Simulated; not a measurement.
# The substitutional impurity C_As in AlAs (F-43m) at charge −1, part 2 of 2

Wanted: the geometry of C_As at charge −1 in AlAs (F-43m), and the states that it brings. We take a cell of 32 host atoms with 1 As taken out and 1 C put in.

Plane-wave PAW DFT, LDA; relaxation and single points of a defect supercell at fixed charge in a uniform background.

So far: The starting structure; Geometry, LDA.

**3. Levels and charges at this geometry**

Level of this step: plane-wave PAW DFT, LDA; single point of a charged defect supercell on the structure relaxed with LDA.

Defect states can disperse in a cell of this size, so the energy is taken again at a 2×2×2 shifted mesh, on the relaxed structure. This run also reports how far each state near the gap is spread.

The sampling is now a 2×2×2 shifted mesh.

Input file qm1.point/input.yaml:

```yaml
crystal:
  checkpoint: "../qm1.relax_smeared.run"
  host: checkpoint
total_charge: -1
basis:
  ecutwfc: 420
  xc_grid: 2
hamiltonian:
  xc: lda
kpoints:
  mp_grid: { grid: [2, 2, 2], shift: [0.5, 0.5, 0.5] }
scf:
  occupations: { method: fermi_dirac, width: 0.01 }
  max_iter: 100
output:
  forces: true
  eigenvalues: true
  charged_corrections:
    epsilon: 9.51
    static_epsilon: 11.54
    defect_position: [0.0, 0.25, 0.0]
  eigenstates: { localisation: true }
  populations: true
  band_densities: [{ bands: [v1, v1] }, { bands: [c1, c1] }]
  write_density: true
  write_potential: true
  volumetric_format: npy
checkpoint:
  write: "../qm1.point.run"
  compress: false
  write_wavefunctions: false
  write_every: 100000
```

Run with:

```bash
> dft run input.yaml --threads 4 --pin off --max-ram 7536MiB --backend cpu --events-out ev --progress --plain --runs-dir out
```

Numbers of over 12 decimals in the logs are rounded to 6 here.

Log:

```text
[...]
crystal.checkpoint: the structure is that of <dir>, a `relax` run, at its step 6: its result, under lda at a charge of -1 e; 32 atoms read, 0 with a starting moment; no density is read with it (checkpoint.read); crystal.structure_sha256 for this input is
[...]
Crystal: 32 atoms, lattice volume = 713.445 Å³
Basis set: ecut = 420 eV, 13835 PW (Γ), exchange–correlation on 144×144×144 points (8 copies of the dense FFT grid, shifted against one another)
Bands: 171, of which v1, the nominal top of the filled ones, is band 139 counted from 1 (138 counted from 0)
Symmetry: 1 space group operations
[...]
k-points: 4 of 8 (time reversal used)
[...]
SCF iter   1: F=—  HF=-80061.134477 eV  |F-HF|=—  |Δ(HF+E_count)|=         —  Δρ=8.63e-3  dr2=6.66e-1  ethr=1.77e-3  ⟨swp⟩=6.2  Hψ=2689  notcnv=0  defer=26
[...]
SCF iter   8: F=-80060.822040 eV  HF=-80060.822040 eV  |F-HF|=3.23e-9  |Δ(HF+E_count)|=   5.27e-8  Δρ=1.61e-6  dr2=1.56e-8  ethr=3.60e-11  ⟨swp⟩=15.5  Hψ=4923  notcnv=0
SCF 1 converged in 8 iterations: F = -80060.822040 eV  dr2 = 1.56e-8
[...]
SCF converged after 8 iterations
Free energy (F): -80060.822040 eV
[...]
Internal energy: -80060.822040 eV  (E = F + TS)
E sigma→0 (E₀):  -80060.822040 eV
Fermi energy:    6.691939 eV
[...]
--- Forces (eV/Å), atoms counted from 1 ---
  atom   1  Al    -0.00416758    -0.00322300    -0.00476083
  atom   2  Al    -0.00281081     0.00348123     0.00310410
  [... 4 atoms left out ...]
  atom   7  Al     0.00414500     0.00377421    -0.00407009
  [... 6 atoms left out ...]
  atom  14  Al     0.00554892    -0.00512502     0.00470099
  [... 3 atoms left out ...]
  atom  18  C      0.00179683    -0.00163520     0.00232345
  atom  19  As    -0.05062755    -0.01428018    -0.01369461
  [... 2 atoms left out ...]
  atom  22  As     0.01344859    -0.01383122     0.05037512
  [... 2 atoms left out ...]
  atom  25  As     0.05033567     0.01430838    -0.01468028
  [... 3 atoms left out ...]
  atom  29  As     0.01360986     0.04989474    -0.01367325
  [... 2 atoms left out ...]
  atom  32  As     0.01400062     0.01348030    -0.04997718
  max |Σ_I F_I| component: 6.95e-7 eV/Å
--- Charged-cell corrections in eV (Makov–Payne, q = -1.000 e, ε = 9.510 of the electrons, 11.540 with the ions) ---
[...]
E_corr1          = +0.244730  (monopole, q²α_M/2εL)
  F Makov-Payne    = n/a  (the rows are of the electrons' constant alone; dft place-levels tells what screens the charge)
[...]
--- Band table (eV) ---
[...]
[... further k-points left out ...]
--- Löwdin populations: 32 sites ---
  site symbol       q [e]
     0     Al      2.4833
     1     Al      2.4833
  [... 4 atoms left out ...]
     6     Al      2.4833
  [... 6 atoms left out ...]
    13     Al      2.4834
  [... 3 atoms left out ...]
    17      C      5.0875
    18     As     15.3708
  [... 2 atoms left out ...]
    21     As     15.3708
  [... 2 atoms left out ...]
    24     As     15.3707
  [... 3 atoms left out ...]
    28     As     15.3708
  [... 2 atoms left out ...]
    31     As     15.3708
  spilling = 0.002888 (of n_electrons = 278.000000)
--- Band densities, each state counted as filled ---
  window                                       electrons  max residual (eV)  cut levels
  bands: [v1, v1]                               2.000000             2.4e-9           4
  bands: [c1, c1]                               2.000000             3.7e-4           0
```

Run time: 54 s. Hardware: 4 threads of Arm Neoverse N1, shared host; peak memory 2.3 GiB; 3.4 min of CPU time.

Under LDA at a 2×2×2 shifted mesh the largest force component on this structure is 0.05 eV/Å.

From eigenstates.tsv, first k-point; energies on the run's zero. The participation number counts the atoms that a state is spread over, of 32; bands count from 0.

| spin | band | energy (eV) | occupation | participation | largest share on | share |
| --- | --- | --- | --- | --- | --- | --- |
| both | 133 | 5.497 | 2.00 | 20.5 | C18 | 0.09 |
| both | 134 | 5.684 | 2.00 | 22.4 | As27 | 0.07 |
| both | 135 | 5.684 | 2.00 | 22.5 | As28 | 0.07 |
| both | 136 | 5.684 | 2.00 | 22.5 | As19 | 0.07 |
| both | 137 | 5.710 | 2.00 | 24.0 | As26 | 0.08 |
| both | 138 | 5.710 | 2.00 | 24.0 | As28 | 0.09 |
| both | 139 | 8.162 | 0.00 | 25.6 | C18 | 0.07 |
| both | 140 | 8.292 | 0.00 | 23.5 | Al1 | 0.08 |
| both | 141 | 8.292 | 0.00 | 23.5 | Al14 | 0.08 |
| both | 142 | 8.390 | 0.00 | 29.7 | Al11 | 0.05 |
| both | 143 | 8.390 | 0.00 | 28.0 | Al9 | 0.06 |

Under LDA at the first k-point of a 2×2×2 shifted mesh, the highest filled state is spread over 24 of 32 atoms, and the lowest empty one, 2.45 eV above it, is spread over 26 of 32 atoms.

Valence electrons by atom (Löwdin), nearest atoms first, with the excess over far atoms of the same element, which can also hold differences between inequivalent host sites (the log counts sites from 0):

| atom | distance from the centre (Å) | electrons | excess |
| --- | --- | --- | --- |
| C18 | 0.01 | 5.088 | - |
| Al2 | 2.00 | 2.483 | -0.153 |
| Al14 | 2.01 | 2.483 | -0.153 |
| Al1 | 2.01 | 2.483 | -0.153 |
| Al7 | 2.02 | 2.483 | -0.153 |
| As29 | 3.88 | 15.371 | 0.006 |
| As22 | 3.88 | 15.371 | 0.006 |
| As19 | 3.88 | 15.371 | 0.006 |

Smooth density of the highest filled band in the ac plane at fractional y = 0.250, through the centre, with atoms of Al and C and As within 0.45 Å of it.

Values in units of 1e-2 Å⁻³, 13 rows by 16 columns, each cell a mean:
```
0.7 0.2 0.0 0.0 0.0 0.1 0.1 0.0 0.0 0.0 0.1 0.1 0.0 0.1 0.3 0.7
0.2 0.1 0.2 0.3 0.4 0.5 0.3 0.1 0.0 0.1 0.1 0.1 0.0 0.0 0.1 0.2
0.0 0.3 0.7 0.5 0.4 0.8 0.3 0.0 0.0 0.0 0.0 0.0 0.0 0.0 0.1 0.0
0.1 0.4 0.9 0.5 0.4 0.4 0.1 0.0 0.0 0.1 0.1 0.0 0.0 0.0 0.1 0.1
0.1 0.2 0.6 0.8 0.6 0.2 0.1 0.1 0.5 0.8 0.4 0.1 0.0 0.1 0.1 0.1
0.0 0.1 0.2 0.3 0.2 0.3 0.5 0.6 1.1 1.8 0.6 0.1 0.0 0.0 0.1 0.0
0.0 0.1 0.1 0.1 0.1 0.7 1.4 0.7 0.2 0.8 0.2 0.0 0.0 0.0 0.0 0.0
0.0 0.1 0.2 0.2 0.1 0.6 1.5 1.8 1.0 0.3 0.1 0.1 0.1 0.2 0.2 0.0
0.0 0.1 0.1 0.1 0.0 0.2 0.5 0.7 0.5 0.2 0.2 0.4 0.7 0.8 0.3 0.1
0.0 0.0 0.0 0.0 0.0 0.0 0.1 0.1 0.0 0.3 0.7 0.5 0.1 0.6 0.2 0.0
0.0 0.0 0.0 0.0 0.0 0.1 0.2 0.2 0.1 0.3 0.8 0.9 0.7 0.5 0.1 0.0
0.2 0.2 0.1 0.0 0.0 0.1 0.1 0.1 0.1 0.1 0.3 0.6 0.5 0.3 0.1 0.1
1.0 0.4 0.0 0.0 0.0 0.0 0.0 0.0 0.0 0.0 0.1 0.1 0.1 0.1 0.3 0.7
```
Columns run along a (9.7 Å), rows up along c (9.7 Å). Atoms in or near the plane, at fractional coordinates: Al at (0.00, 0.80), Al at (0.25, 0.50), Al at (0.50, 0.25), Al at (0.79, 0.00), C at (0.00, 0.00), As at (0.24, 0.76), As at (0.50, 0.50), As at (0.75, 0.24).

Smooth density of the lowest empty band in the ac plane at fractional y = 0.250, through the centre, with atoms of Al and C and As within 0.45 Å of it.

Values in units of 1e-2 Å⁻³, 13 rows by 16 columns, each cell a mean:
```
1.4 0.3 0.2 0.2 0.1 0.1 0.2 0.3 0.3 0.2 0.2 0.4 0.5 0.4 0.4 1.6
0.2 0.5 0.4 0.1 0.1 0.1 0.2 0.2 0.1 0.1 0.2 0.6 1.0 0.8 0.5 0.3
0.2 0.4 0.2 0.2 0.1 0.1 0.1 0.1 0.1 0.1 0.2 0.5 0.8 0.9 1.0 0.4
0.3 0.2 0.4 0.2 0.1 0.1 0.1 0.1 0.1 0.1 0.3 0.5 0.6 0.6 0.7 0.3
0.3 0.3 0.3 0.2 0.2 0.5 0.4 0.2 0.2 0.3 0.3 0.3 0.2 0.2 0.2 0.3
0.3 0.3 0.3 0.2 0.4 0.7 0.3 0.2 0.2 0.4 0.2 0.1 0.1 0.1 0.2 0.2
0.3 0.3 0.3 0.1 0.1 0.2 0.1 0.2 0.1 0.2 0.2 0.1 0.1 0.1 0.2 0.3
0.2 0.2 0.2 0.3 0.4 0.3 0.3 0.3 0.1 0.3 0.3 0.2 0.1 0.1 0.2 0.3
0.1 0.1 0.3 0.4 0.4 0.4 0.3 0.2 0.3 0.7 0.4 0.2 0.1 0.2 0.1 0.1
0.1 0.3 0.5 0.6 0.6 0.5 0.4 0.2 0.1 0.4 0.2 0.2 0.0 0.2 0.1 0.1
0.1 0.4 0.7 0.8 0.5 0.4 0.3 0.2 0.3 0.2 0.3 0.4 0.2 0.1 0.2 0.2
0.4 0.3 0.4 0.5 0.3 0.2 0.2 0.3 0.3 0.3 0.3 0.2 0.2 0.5 0.4 0.2
2.0 0.8 0.1 0.2 0.1 0.1 0.2 0.3 0.3 0.3 0.3 0.3 0.2 0.2 0.3 1.5
```
Columns run along a (9.7 Å), rows up along c (9.7 Å). Atoms in or near the plane, at fractional coordinates: Al at (0.00, 0.80), Al at (0.25, 0.50), Al at (0.50, 0.25), Al at (0.79, 0.00), C at (0.00, 0.00), As at (0.24, 0.76), As at (0.50, 0.50), As at (0.75, 0.24).

Valence density in the ac plane at fractional y = 0.250, through the centre, with atoms of Al and C and As within 0.45 Å of it. It is the smooth field of the valence electrons, not physical close to the nuclei.

Ten steps, logarithmic in the rise over the least value, from '_' (0 e/Å³) to '@' (24 e/Å³), each cell a mean:
```
==--::..______________________________________..::--==
--::..______________________________....____....::::--
::....______........____________________________..::::
____......::------::..__________________________......
____....::==####++::..________________________________
__....::--##@@@@**::..________________________________
__....::--##%%##==..____________________________....__
____....::====--::..______________________________..__
______....::::::..________........____________________
________..................::--::::..__________________
__________..______....::==####++::..__________________
__________________..::--##@@@@**::..__________________
________________....::==##@@##==..____________________
________....____......--==++--::..____________________
____________________....::::::..__________......______
______________________............__....::::::....____
______________________......____....::==****==::..____
______________________________....::--##@@@@++::..____
______________________________....::==%%@@##--..______
______________________..______....::--++++==::..______
__....________________..__________..::::::::....______
::::::..____________________________..................
==--::..______________________________....____....::--
====::..______________________________________..::--==
```
Columns run along a (9.7 Å), rows up along c (9.7 Å). Atoms in or near the plane, at fractional coordinates: Al at (0.00, 0.80), Al at (0.25, 0.50), Al at (0.50, 0.25), Al at (0.79, 0.00), C at (0.00, 0.00), As at (0.24, 0.76), As at (0.50, 0.50), As at (0.75, 0.24).

From the caveats of place-levels on the LDA run of this state at a 2×2×2 shifted mesh, each cut to its opening words:

- charge −1: it parts from the run at its places by a charge that spreads by about 2.9 Å along one vector (1.4 Å or more is wide), by its potential at epsilon 9.51, taken [...]
- charge −1: its alignment with the host at atomic sites is doubtful: the cell is too small to show whether the defect's potential has decayed: take a larger one

**4. What came out**

* charge: −1
* total moment: none, the run has no spin polarisation
* energy gained in the first finished relaxation of this state as set up: 3.73 eV, from the randomly displaced start
* largest displacement from the ideal sites: 0.43 Å
* neighbours of C18: Al 2.01, Al 2.01, Al 2.01, Al 2.01, As 3.89, As 3.89, As 3.89, As 3.89, As 3.89, As 3.89, As 3.89, As 3.89, As 3.89, As 3.89 Å
* move of C18 off its site: 0.00 Å
* highest filled state at the first k-point: spread over 24 of 32 atoms
* lowest empty state at the first k-point: 2.45 eV above it, spread over 26 of 32 atoms

What this shows: At charge −1 the cell relaxes by 3.73 eV from its start (a figure that depends in part on that start) in its first finished relaxation; after the last one (LDA) atoms stand up to 0.43 Å from the ideal sites; at the first k-point the highest filled state is spread over 24 of 32 atoms and the lowest empty one lies 2.45 eV above it. place-levels (LDA) holds charge −1 at 0 μB. The energy fell by 3.731 eV from the randomly displaced start; against the sites as typed, Al14 ends farthest off, by 0.43 Å, once the mean shift is taken out. Against a neutral run at the same places, place-levels reads the difference in charge as wide (2.89 Å where it is widest against the cell, wide from 1.38 Å); the carrier so read can be that of either run. What this leaves open: LDA makes the gap too small and tends to spread out bound carriers.

[Logs are printed without paths, hosts, clocks, repeated set-up lines and the standing remarks that a program may print on its own settings, such as how far it seeks lower states.]

[Hosts, paths, dates, database ids (printed as entryN), source tags and the programs' standing remarks are cut or masked in the printed files.]

[A defect's name tells the site on which it was built; relaxed atoms can leave that site.]

[For some hosts the program warned that the k-mesh of the response run may be too coarse for force constants and the static dielectric constant; such warnings are not shown here.]
